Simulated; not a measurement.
# Collinear magnetic orders of EuF2

Wanted: the moments of EuF2 and the energy of each order that was tried.

Program: an electronic-structure code. Level of theory: PBE with U = 6 eV on Eu f; plane-wave spin-polarised DFT, collinear, PAW, self-consistent single point; PAW set soft_1. Results are calculated unless marked as measured.

Most raw output is cut from this account.

The database entry behind the starting cell differs from later determinations by our own check (about 0.8 % short), so it need not match the best structure at ambient conditions.

### Step 1. Set-up

Symmetry: Fm-3m, No. 225, cubic system. Conventional cell: a = 5.796 Å, b = 5.796 Å, c = 5.796 Å, α = 90.00°, β = 90.00°, γ = 90.00°. Nearest to Eu lie 8 F at 2.51 Å. Nearest to F lie 4 Eu at 2.51 Å. Farther neighbours and most contacts between anions are not listed.

### Step 2. Order 1, typed as ferro +

The density is converged from the given moments; the state reached depends on that start.

All moments start parallel, the simplest order.

input.yaml reads:

```yaml
crystal:
  lattice:
    - [0.0, 2.898, 2.898]
    - [2.898, 0.0, 2.898]
    - [2.898, 2.898, 0.0]
  atoms:
    - { symbol: Eu, position: [0.0, 0.0, 0.0], spin: 7.0 }
    - { symbol: F, position: [0.25, 0.25, 0.25] }
    - { symbol: F, position: [0.75, 0.75, 0.75] }
magnetization:
  spin_polarized: true
kpoints:
  mp_grid: { grid: [8, 8, 8] }
hamiltonian:
  xc: pbe
  hubbard:
    sites: [{ species: Eu, l: f, u_eff: 6.0 }]
    projectors: ortho-atomic
  pseudopotentials: { kind: paw, paw: { folder: soft_1 } }
scf:
  occupations: { method: fermi_dirac, width: 0.05 }
  lower_state_search: "off"
checkpoint:
  write: ground.run
  compress: false
  write_wavefunctions: false
  write_every: 100000
```

Command:

```console
$ dft run input.yaml --threads 4 --pin off --max-ram 8192MiB --backend cpu --events-out ev --progress --plain --runs-dir out
```

The job ended after 2.6 s (4 threads of Arm Neoverse V1, shared host; peak memory 0.34 GiB).

Site moment by atom:

| atom | site moment (μB) |
| --- | --- |
| Eu1 | 6.78 |
| F2 | 0.00 |
| F3 | 0.00 |

The run ends ferromagnetic, with moments up to 6.78 μB.

### Step 3. Run 2 (antiferro q=(0,1/2,1/2) +−)

Wavevectors q are in fractions of the reciprocal vectors of the first cell as typed.

Now an order with opposed moments, at the same cutoff and smearing.

The cell is doubled to 6 atoms to hold this order.

input.yaml, the sections that differ from step 2:

```yaml
crystal:
  lattice:
    - [0.0, 2.898, 2.898]
    - [5.796, 0.0, 5.796]
    - [5.796, 2.898, 2.898]
  atoms:
    - { symbol: Eu, position: [0.0, 0.0, 0.0], spin: 7.0 }
    - { symbol: Eu, position: [0.0, 0.5, 0.0], spin: -7.0 }
    - { symbol: F, position: [0.25, 0.0, 0.25] }
    - { symbol: F, position: [0.25, 0.5, 0.25] }
    - { symbol: F, position: [0.75, 0.0, 0.75] }
    - { symbol: F, position: [0.75, 0.5, 0.75] }
kpoints:
  mp_grid: { grid: [8, 4, 8] }
# magnetization, hamiltonian, scf, checkpoint: as in step 2
```

Wall time 5.5 s (4 threads); peak memory 0.6 GiB; 21 s of CPU time.

Site moment by atom:

| atom | site moment (μB) |
| --- | --- |
| Eu1 | 6.78 |
| Eu2 | -6.78 |
| F3 | 0.00 |
| F4 | 0.00 |
| F5 | 0.00 |
| F6 | 0.00 |

The run ends antiferromagnetic, with moments up to 6.78 μB, 0.261 meV an atom below the first run in free energy.

### Step 4. Order 3, typed as antiferro q=(0,0,1/2) +−

This order needs a doubled cell of 6 atoms.

This run holds the same structure in another cell (b 8.197 → 4.098 Å, c 7.099 → 8.197 Å, α 30.0 → 60.0°, β 54.7 → 60.0°).

input.yaml, the sections that differ from step 3:

```yaml
crystal:
  lattice:
    - [0.0, 2.898, 2.898]
    - [2.898, 0.0, 2.898]
    - [5.796, 5.796, 0.0]
  atoms:
    - { symbol: Eu, position: [0.0, 0.0, 0.0], spin: 7.0 }
    - { symbol: Eu, position: [0.0, 0.0, 0.5], spin: -7.0 }
    - { symbol: F, position: [0.25, 0.25, 0.125] }
    - { symbol: F, position: [0.25, 0.25, 0.625] }
    - { symbol: F, position: [0.75, 0.75, 0.375] }
    - { symbol: F, position: [0.75, 0.75, 0.875] }
kpoints:
  mp_grid: { grid: [8, 8, 4] }
# magnetization, hamiltonian, scf, checkpoint: as in step 3
```

Run time: 4 s. Hardware: 4 threads; peak memory 0.58 GiB.

Site moment by atom:

| atom | site moment (μB) |
| --- | --- |
| Eu1 | 6.78 |
| Eu2 | -6.78 |
| F3 | 0.00 |
| F4 | 0.00 |
| F5 | 0.00 |
| F6 | 0.00 |

The run ends antiferromagnetic, with moments up to 6.78 μB, 0.250 meV an atom below the first run in free energy.

### Step 5. Energies of the orders

Lowest of the starts tried; no proof of the ground state. Ranking, by row:

| typed order | final state | order kept | energy over the lowest (meV an atom) | energy (meV a magnetic atom) | largest moment (μB) | net moment (μB a cell) | atoms |
| --- | --- | --- | --- | --- | --- | --- | --- |
| antiferro q=(0,1/2,1/2) +- | antiferromagnetic | yes | 0 | 0 | 6.778 | 0 | 6 |
| antiferro q=(0,0,1/2) +- | antiferromagnetic | yes | 0.011 | 0.033 | 6.778 | 0 | 6 |
| ferro + | ferromagnetic | yes | 0.261 | 0.783 | 6.778 | 7 | 3 |

### Step 6. Do the couplings give these energies?

Couplings from a run on the lowest state (constrained moments), the nearest shells, then any above a tenth of the largest J:

| pair | distance (Å) | mean J (meV) | range within the shell (meV) |
| --- | --- | --- | --- |
| Eu–Eu | 4.10 | -0.0568 | 0.075 |
| Eu–Eu | 5.80 | -0.00687 | 0 |
| Eu–Eu | 7.10 | -2.9e-4 | 0 |
| Eu–Eu | 8.20 | 3.3e-5 | 0 |
| Eu–Eu | 9.16 | -1.0e-5 | 0 |
| Eu–Eu | 10.04 | 3.0e-5 | 0 |

With E = −Σ J e·e over ordered pairs, summed pair by pair out to 10.84 Å, the orders cost (meV a magnetic atom):

| typed order | self-consistent | from the couplings |
| --- | --- | --- |
| antiferro q=(0,1/2,1/2) +- | 0.0 | 0.0 |
| antiferro q=(0,0,1/2) +- | 0.0 | 0.5 |
| ferro + | 0.8 | 1.3 |

### Step 7. Results

* lowest state found: antiferromagnetic (typed antiferro q=(0,1/2,1/2) +−)
* largest site moment in that state: 6.78 μB
* net moment a cell in that state: 0 μB
* next state: antiferromagnetic, 0.0330 meV a magnetic atom higher

Of the runs that finished, the antiferromagnetic state from the start «antiferro q=(0,1/2,1/2) +−» lies lowest, with moments up to 6.78 μB, 0.033 meV a magnetic atom below the next, another antiferromagnetic state. The two lowest states lie so close that the mesh, the functional or spin–orbit coupling could swap them. The moments on Eu change by no more than 1 % between the orders, so they keep their size. The couplings rank the orders as the self-consistent runs do; the largest miss is 0.535 meV, on an order at 0.783 meV.

Caveats: Only 3 distinct collinear end states were compared; further patterns, canted and longer-period orders are not in the ranking. The cell is a database entry; whether it is the phase that this substance takes at low temperature was not checked, so the results belong to this structure alone. The program's own search for lower states was off in the run that this rests on. The 4f shell is half filled, so it carries no orbital moment to first order.

[Logs and program files are shortened in this print: banners, set-up blocks, solver, clock and traceback lines can be left out without a mark of their own.]

[Logs are printed without paths, hosts, clocks, repeated set-up lines and the standing remarks that a program may print on its own settings, such as how far it seeks lower states.]

[Hosts, paths, dates, database ids (printed as entryN), source tags and the programs' standing remarks are cut or masked in the printed files.]

[Where a cell is said to come from a database of computed structures, the database is the Materials Project.]
